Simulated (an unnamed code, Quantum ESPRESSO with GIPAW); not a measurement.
# Na3YCl6: NMR parameters from first principles

Wanted: NMR shieldings and quadrupolar couplings for each site of Na3YCl6.

Program: Quantum ESPRESSO with GIPAW 8.0dev (patched build). Level of theory: DFT, PBEsol, plane-wave PAW (pslibrary 1.0.0 recipes), scalar-relativistic, GIPAW; a patched development version of the program. Results are calculated unless marked as measured.

### 1. The starting structure

The structure is cubic, space group Fm-3m (No. 225). The conventional cell has a = 10.462 Å, b = 10.462 Å, c = 10.462 Å, α = 90.00°, β = 90.00°, γ = 90.00°. Nearest to Y lie 6 Cl at 2.58 Å. Cl has 1 Y at 2.58 Å and 1 Na at 2.65 Å nearest. Nearest to Na lie 6 Cl at 2.65 Å. Nearest to Na lie 12 Cl at 3.70 Å. Farther neighbours and most contacts between anions are not listed.

The cell is a computed entry of the Materials Project; it need not be the form that is stable at ambient conditions.

This structure had its atoms and cell relaxed beforehand (DFT, PBEsol, plane-wave PAW, default files (PAW set soft_2), scalar-relativistic, the unnamed code), starting from the database entry, since shieldings follow bond lengths closely.

### 2. The SCF step

First the ground state. The response equations take the occupied wavefunctions as exact, so conv_thr is set much tighter than for an energy. No empty states are asked for: the response is solved without them. The mesh has a spacing of 0.35 Å⁻¹ at most. The PAW files were made with ld1.x from the pslibrary 1.0.0 recipes, with GIPAW reconstruction switched on.

Input file scf.in:

```
&control
  calculation = 'scf'
  prefix = 'x'
  outdir = './tmp/'
  pseudo_dir = './'
/
&system
  ibrav = 0
  nat = 10
  ntyp = 3
  ecutwfc = 75
  ecutrho = 450
  nbnd = 40
/
&electrons
  conv_thr = 1.0d-10
  mixing_beta = 0.7
  electron_maxstep = 100
/
ATOMIC_SPECIES
  Y 88.906 Y.pbesol-spn-kjpaw_psl.1.0.0-gipaw.UPF
  Cl 35.450 Cl.pbesol-n-kjpaw_psl.1.0.0-gipaw.UPF
  Na 22.990 Na.pbesol-spn-kjpaw_psl.1.0.0-gipaw.UPF
CELL_PARAMETERS angstrom
  -0.00000000 5.23093401 5.23093401
  5.23093401 0.00000000 5.23093401
  5.23093401 5.23093401 0.00000000
ATOMIC_POSITIONS crystal
  Y 0.00000000 0.00000000 -0.00000000
  Cl 0.75298873 0.75298873 0.24701127
  Cl 0.75298873 0.24701127 0.75298873
  Cl 0.24701127 0.75298873 0.24701127
  Cl 0.24701127 0.75298873 0.75298873
  Cl 0.24701127 0.24701127 0.75298873
  Cl 0.75298873 0.24701127 0.24701127
  Na 0.50000000 0.50000000 0.50000000
  Na 0.25000000 0.25000000 0.25000000
  Na 0.75000000 0.75000000 0.75000000
K_POINTS automatic
  3 3 3 0 0 0
```

On the command line:

```bash
> mpirun -np 4 pw.x -nk 4 -in scf.in > scf.out
```

The program printed:

```text
using ibrav=0 with symmetry is DISCOURAGED, use correct ibrav instead

     bravais-lattice index     =            0
     lattice parameter (alat)  =      13.9795  a.u.
     unit-cell volume          =    1931.8096 (a.u.)^3
     number of atoms/cell      =           10
     number of atomic types    =            3
     number of electrons       =        80.00
     number of Kohn-Sham states=           40
     kinetic-energy cutoff     =      75.0000  Ry
     charge density cutoff     =     450.0000  Ry
     scf convergence threshold =      1.0E-10
     mixing beta               =       0.7000
     number of iterations used =            8  plain     mixing
     Exchange-correlation= SLA-PW-PSX-PSC
                           (   1   4  10   8   0   0   0)
[...]
Y                11.00    88.90600     Y ( 1.00)
     Cl                7.00    35.45000     Cl( 1.00)
     Na                9.00    22.99000     Na( 1.00)

     48 Sym. Ops., with inversion, found
[...]
number of k points=     4
[...]
Dense  grid:   311435 G-vectors     FFT dimensions: (  96,  96,  96)

     Smooth grid:   169503 G-vectors     FFT dimensions: (  80,  80,  80)

     Initial potential from superposition of free atoms

     starting charge      79.9769, renormalised to      80.0000
     Starting wfcs are   52 randomized atomic wfcs

     Self-consistent Calculation

     iteration #  1     ecut=    75.00 Ry     beta= 0.70
     Davidson diagonalization with overlap
     ethr =  1.00E-02,  avg # of iterations =  1.0

     Threshold (ethr) on eigenvalues was too large:
     Diagonalizing with lowered threshold

     Davidson diagonalization with overlap
     ethr =  4.97E-04,  avg # of iterations =  2.0

     total energy              =   -1072.75308091 Ry
     estimated scf accuracy    <       0.35617657 Ry

     iteration #  2     ecut=    75.00 Ry     beta= 0.70
     Davidson diagonalization with overlap
     ethr =  4.45E-04,  avg # of iterations =  3.5

     total energy              =   -1072.85155288 Ry
     estimated scf accuracy    <       0.08173166 Ry

     iteration #  3     ecut=    75.00 Ry     beta= 0.70
[...]
total energy              =   -1072.86635959 Ry
     estimated scf accuracy    <       0.00283162 Ry

[...]
total energy              =   -1072.86930016 Ry
[...]
iteration # 12     ecut=    75.00 Ry     beta= 0.70
     Davidson diagonalization with overlap
     ethr =  8.99E-13,  avg # of iterations =  6.2

     total energy              =   -1072.86930016 Ry
     estimated scf accuracy    <          3.2E-10 Ry

     iteration # 13     ecut=    75.00 Ry     beta= 0.70
     Davidson diagonalization with overlap
     ethr =  3.99E-13,  avg # of iterations =  3.0

     End of self-consistent calculation
     [one-electron energies left out]

!    total energy              =   -1072.86930016 Ry
     total all-electron energy =    -13270.186111 Ry
     estimated scf accuracy    <          8.4E-12 Ry

     The total energy is the sum of the following terms:
     one-electron contribution =    -331.50180786 Ry
     hartree contribution      =     193.64814210 Ry
     xc contribution           =    -125.53897155 Ry
     ewald contribution        =    -304.78980995 Ry
     one-center paw contrib.   =    -504.68685290 Ry

     convergence has been achieved in  13 iterations
[...]
JOB DONE.
```

The job ended after 41 s (4 MPI ranks of AMD EPYC 9R45, shared host; peak memory 2.1 GiB; 2.7 min of CPU time).

It converged in 13 cycles to an estimated accuracy of 8e-12 Ry, on 4 irreducible k-points.

### 3. GIPAW: job nmr

A uniform field breaks periodicity, so gipaw.x applies it as a wave of small q and takes the limit. It solves for the first-order states, builds the induced current and gets the field at each nucleus by Biot–Savart; the PAW spheres add what the smooth waves miss near the nuclei. pawproj makes the reconstruction use the PAW data sets' own projectors.

Input file nmr.in:

```
&inputgipaw
  job = 'nmr'
  prefix = 'x'
  tmp_dir = './tmp/'
  restart_mode = 'from_scratch'
  verbosity = 'low'
  q_gipaw = 0.01
  spline_ps = .true.
  conv_threshold = 1.0d-14
  use_nmr_macroscopic_shape = .false.
  pawproj(1) = .true.
  pawproj(2) = .true.
  pawproj(3) = .true.
/
```

On the command line:

```bash
> mpirun -np 4 gipaw.x -in nmr.in > nmr.out
```

The program printed:

```text
[banner, memory and clock lines left out]
[a note of our patched build left out]

     Parallelizing q-star over 1 images

     IMPORTANT: XC functional enforced from input :
     Exchange-correlation= PBESOL
                           (   1   4  10   8   0   0   0)
     Any further DFT definition will be discarded
     Please, verify this is what you really want

[...]
projs nearly linearly dependent: l=0  n1,n2= 1, 2  s=  0.99281050
[...]
alpha_pv=    101.4668 eV

     spline_ps is .false., expect some extrapolation errors

     q-space interpolation up to    90.00 Rydberg

     GIPAW job: nmr
     NMR macroscopic correction: no
[...]
Computing the magnetic susceptibility     isolve=0    ethr=  0.1000E-13
     Starting from scratch
     k-point #    1 of     4      pool #  1    cpu time:       2.7
[...]
End of magnetic susceptibility calculation

     f-sum rule (1st term):
           -77.5482          0.0000          0.0000
             0.0000        -77.5482          0.0000
             0.0000          0.0000        -77.5482

     f-sum rule (2nd term):
            -2.0410          0.0000          0.0000
             0.0000         -2.0410         -0.0000
            -0.0000          0.0000         -2.0410

     f-sum rule (should be   -79.5631):
           -79.5892          0.0000          0.0000
             0.0000        -79.5892          0.0000
             0.0000          0.0000        -79.5892

[... susceptibilities left out ...]
     Contributions to the NMR chemical shifts: -------------------------------

     Macroscopic shape contribution in ppm:                    0.00
             0.0000          0.0000          0.0000
             0.0000          0.0000          0.0000
             0.0000          0.0000          0.0000

     Core contribution in ppm:

     Atom  1  Y   pos: (  0.000000  0.000000  0.000000)  core sigma:        3553.05
     Atom  2  Cl  pos: (  0.707107  0.707107  1.064887)  core sigma:        1049.87
     Atom  3  Cl  pos: (  0.707107  1.064887  0.707107)  core sigma:        1049.87
     Atom  4  Cl  pos: (  0.707107  0.349327  0.707107)  core sigma:        1049.87
     Atom  5  Cl  pos: (  1.064887  0.707107  0.707107)  core sigma:        1049.87
     Atom  6  Cl  pos: (  0.707107  0.707107  0.349327)  core sigma:        1049.87
     Atom  7  Cl  pos: (  0.349327  0.707107  0.707107)  core sigma:        1049.87
     Atom  8  Na  pos: (  0.707107  0.707107  0.707107)  core sigma:         376.66
     Atom  9  Na  pos: (  0.353553  0.353553  0.353553)  core sigma:         376.66
     Atom 10  Na  pos: (  1.060660  1.060660  1.060660)  core sigma:         376.66

     Bare contribution in ppm:

     Atom  1  Y   pos: (  0.000000  0.000000  0.000000)  bare sigma:          28.47
[...]
Atom  2  Cl  pos: (  0.707107  0.707107  1.064887)  bare sigma:          63.76
[...]
Atom  3  Cl  pos: (  0.707107  1.064887  0.707107)  bare sigma:          63.76
[...]
Atom  4  Cl  pos: (  0.707107  0.349327  0.707107)  bare sigma:          63.76
[...]
Atom  5  Cl  pos: (  1.064887  0.707107  0.707107)  bare sigma:          63.76
[...]
Atom  6  Cl  pos: (  0.707107  0.707107  0.349327)  bare sigma:          63.76
[...]
Atom  7  Cl  pos: (  0.349327  0.707107  0.707107)  bare sigma:          63.76
[...]
Atom  8  Na  pos: (  0.707107  0.707107  0.707107)  bare sigma:         125.43
[...]
Atom  9  Na  pos: (  0.353553  0.353553  0.353553)  bare sigma:         130.94
[...]
Atom 10  Na  pos: (  1.060660  1.060660  1.060660)  bare sigma:         130.94
[...]
Diamagnetic contribution in ppm:

     Atom  1  Y   pos: (  0.000000  0.000000  0.000000)  dia sigma:         -28.22
[...]
Atom  2  Cl  pos: (  0.707107  0.707107  1.064887)  dia sigma:          -7.96
[...]
Atom  3  Cl  pos: (  0.707107  1.064887  0.707107)  dia sigma:          -7.96
[...]
Atom  4  Cl  pos: (  0.707107  0.349327  0.707107)  dia sigma:          -7.96
[...]
Atom  5  Cl  pos: (  1.064887  0.707107  0.707107)  dia sigma:          -7.96
[...]
Atom  6  Cl  pos: (  0.707107  0.707107  0.349327)  dia sigma:          -7.96
[...]
Atom  7  Cl  pos: (  0.349327  0.707107  0.707107)  dia sigma:          -7.96
[...]
Atom  8  Na  pos: (  0.707107  0.707107  0.707107)  dia sigma:         108.10
[...]
Atom  9  Na  pos: (  0.353553  0.353553  0.353553)  dia sigma:         108.30
[...]
Atom 10  Na  pos: (  1.060660  1.060660  1.060660)  dia sigma:         108.30
[...]
Paramagnetic contribution in ppm:

     Atom  1  Y   pos: (  0.000000  0.000000  0.000000)  para sigma:       -2520.15
[...]
Atom  2  Cl  pos: (  0.707107  0.707107  1.064887)  para sigma:        -541.93
[...]
Atom  3  Cl  pos: (  0.707107  1.064887  0.707107)  para sigma:        -541.93
[...]
Atom  4  Cl  pos: (  0.707107  0.349327  0.707107)  para sigma:        -541.93
[...]
Atom  5  Cl  pos: (  1.064887  0.707107  0.707107)  para sigma:        -541.93
[...]
Atom  6  Cl  pos: (  0.707107  0.707107  0.349327)  para sigma:        -541.93
[...]
Atom  7  Cl  pos: (  0.349327  0.707107  0.707107)  para sigma:        -541.93
[...]
Atom  8  Na  pos: (  0.707107  0.707107  0.707107)  para sigma:         573.26
[...]
Atom  9  Na  pos: (  0.353553  0.353553  0.353553)  para sigma:         643.45
[...]
Atom 10  Na  pos: (  1.060660  1.060660  1.060660)  para sigma:         643.45
[...]
Paramagnetic US occ-occ contribution in ppm:

     Atom  1  Y   pos: (  0.000000  0.000000  0.000000)  para_oo sigma:          -5.56
[...]
Atom  2  Cl  pos: (  0.707107  0.707107  1.064887)  para_oo sigma:           0.07
[...]
Atom  3  Cl  pos: (  0.707107  1.064887  0.707107)  para_oo sigma:           0.07
[...]
Atom  4  Cl  pos: (  0.707107  0.349327  0.707107)  para_oo sigma:           0.07
[...]
Atom  5  Cl  pos: (  1.064887  0.707107  0.707107)  para_oo sigma:           0.07
[...]
Atom  6  Cl  pos: (  0.707107  0.707107  0.349327)  para_oo sigma:           0.07
[...]
Atom  7  Cl  pos: (  0.349327  0.707107  0.707107)  para_oo sigma:           0.07
[...]
Atom  8  Na  pos: (  0.707107  0.707107  0.707107)  para_oo sigma:          -2.12
[...]
Atom  9  Na  pos: (  0.353553  0.353553  0.353553)  para_oo sigma:          -1.81
[...]
Atom 10  Na  pos: (  1.060660  1.060660  1.060660)  para_oo sigma:          -1.81
[...]
Paramagnetic US L_R Q_R contribution in ppm:

     Atom  1  Y   pos: (  0.000000  0.000000  0.000000)  para_lq sigma:         988.91
[...]
Atom  2  Cl  pos: (  0.707107  0.707107  1.064887)  para_lq sigma:         159.75
[...]
Atom  3  Cl  pos: (  0.707107  1.064887  0.707107)  para_lq sigma:         159.75
[...]
Atom  4  Cl  pos: (  0.707107  0.349327  0.707107)  para_lq sigma:         159.75
[...]
Atom  5  Cl  pos: (  1.064887  0.707107  0.707107)  para_lq sigma:         159.75
[...]
Atom  6  Cl  pos: (  0.707107  0.707107  0.349327)  para_lq sigma:         159.75
[...]
Atom  7  Cl  pos: (  0.349327  0.707107  0.707107)  para_lq sigma:         159.75
[...]
Atom  8  Na  pos: (  0.707107  0.707107  0.707107)  para_lq sigma:        -658.49
[...]
Atom  9  Na  pos: (  0.353553  0.353553  0.353553)  para_lq sigma:        -657.42
[...]
Atom 10  Na  pos: (  1.060660  1.060660  1.060660)  para_lq sigma:        -657.42
[...]
Total NMR chemical shifts in ppm: ---------------------------------------
     (adopting the Simpson convention for anisotropy and asymmetry)-----------

     Atom  1  Y   pos: (  0.000000  0.000000  0.000000)  Total sigma:        2016.50
          2016.5046          0.0000          0.0000
             0.0000       2016.5046          0.0000
             0.0000          0.0000       2016.5046

     Y       1    anisotropy:      0.00    eta:    0.0000
[...]
Atom  2  Cl  pos: (  0.707107  0.707107  1.064887)  Total sigma:         723.55
           629.5888          0.0000          0.0000
            -0.0000        629.5888          0.0000
             0.0000          0.0000        911.4627

     Cl      2    anisotropy:    281.87    eta:    0.0000
[...]
Atom  3  Cl  pos: (  0.707107  1.064887  0.707107)  Total sigma:         723.55
[... its tensor is left out ...]
     Atom  4  Cl  pos: (  0.707107  0.349327  0.707107)  Total sigma:         723.55
[... its tensor is left out ...]
     Atom  5  Cl  pos: (  1.064887  0.707107  0.707107)  Total sigma:         723.55
[... its tensor is left out ...]
     Atom  6  Cl  pos: (  0.707107  0.707107  0.349327)  Total sigma:         723.55
[... its tensor is left out ...]
     Atom  7  Cl  pos: (  0.349327  0.707107  0.707107)  Total sigma:         723.55
[... its tensor is left out ...]
     Atom  8  Na  pos: (  0.707107  0.707107  0.707107)  Total sigma:         522.84
           522.8423          0.0000          0.0000
             0.0000        522.8423         -0.0000
             0.0000         -0.0000        522.8423

     Na      8    anisotropy:     -0.00    eta:    0.0000
[...]
Atom  9  Na  pos: (  0.353553  0.353553  0.353553)  Total sigma:         600.12
           600.1157          0.0000          0.0000
             0.0000        600.1157          0.0000
             0.0000          0.0000        600.1157

     Na      9    anisotropy:      0.00    eta:    0.0000
[...]
Atom 10  Na  pos: (  1.060660  1.060660  1.060660)  Total sigma:         600.12
[... its tensor is left out ...]
```

Elapsed: 6.8 min, on 4 MPI ranks; peak memory 1.2 GiB.

The f-sum rule is met to 0.026 of 79.6 (0.03 %). Converged shieldings require that this miss be small, but a small miss does not prove them.

From the symmetric part of each tensor, with principal values σ11 ≤ σ22 ≤ σ33: σ_iso is their mean, the span is σ33 − σ11 and the skew 3(σ_iso − σ22)/span. (gipaw.x prints an anisotropy in another convention.)

```
 site  atom no.  atoms in cell  σ_iso (ppm)  span (ppm)  skew
    Y         1              1       2016.5         0.0     -
   Cl         2              6        723.5       281.9  1.00
Na(1)         8              1        522.8         0.0     -
Na(2)         9              2        600.1         0.0     -
```

The macroscopic shape term is switched off. For a spherical sample the valence susceptibility of this run would add about 8 ppm to every site, a rough estimate, since the susceptibility converges slowly and lacks part of the PAW terms. Differences within the crystal don't depend on it, but shieldings of different compounds can't be compared to better than a few ppm without it.

Y, Na(1) and Na(2) sit on cubic site symmetry, where the tensor must be isotropic. An axis of order three or more runs through Cl, so two principal values coincide and the skew is ±1. In this run the largest span is that of Cl (site symmetry 4mm), with principal values 629.6, 629.6 and 911.5 ppm.

(Continued in part 2 of 2.)

[Banner, clock, file and message-heading lines were taken out of the pw.x and gipaw.x logs.]

[Logs are printed without paths, hosts, clocks, repeated set-up lines and the standing remarks that a program may print on its own settings, such as how far it seeks lower states.]

[Hosts, paths, dates, database ids (printed as entryN), source tags and the programs' standing remarks are cut or masked in the printed files.]

[Where no reference line passes its bar on scatter, no shift is given, so a measured shift of this compound may stand uncompared.]
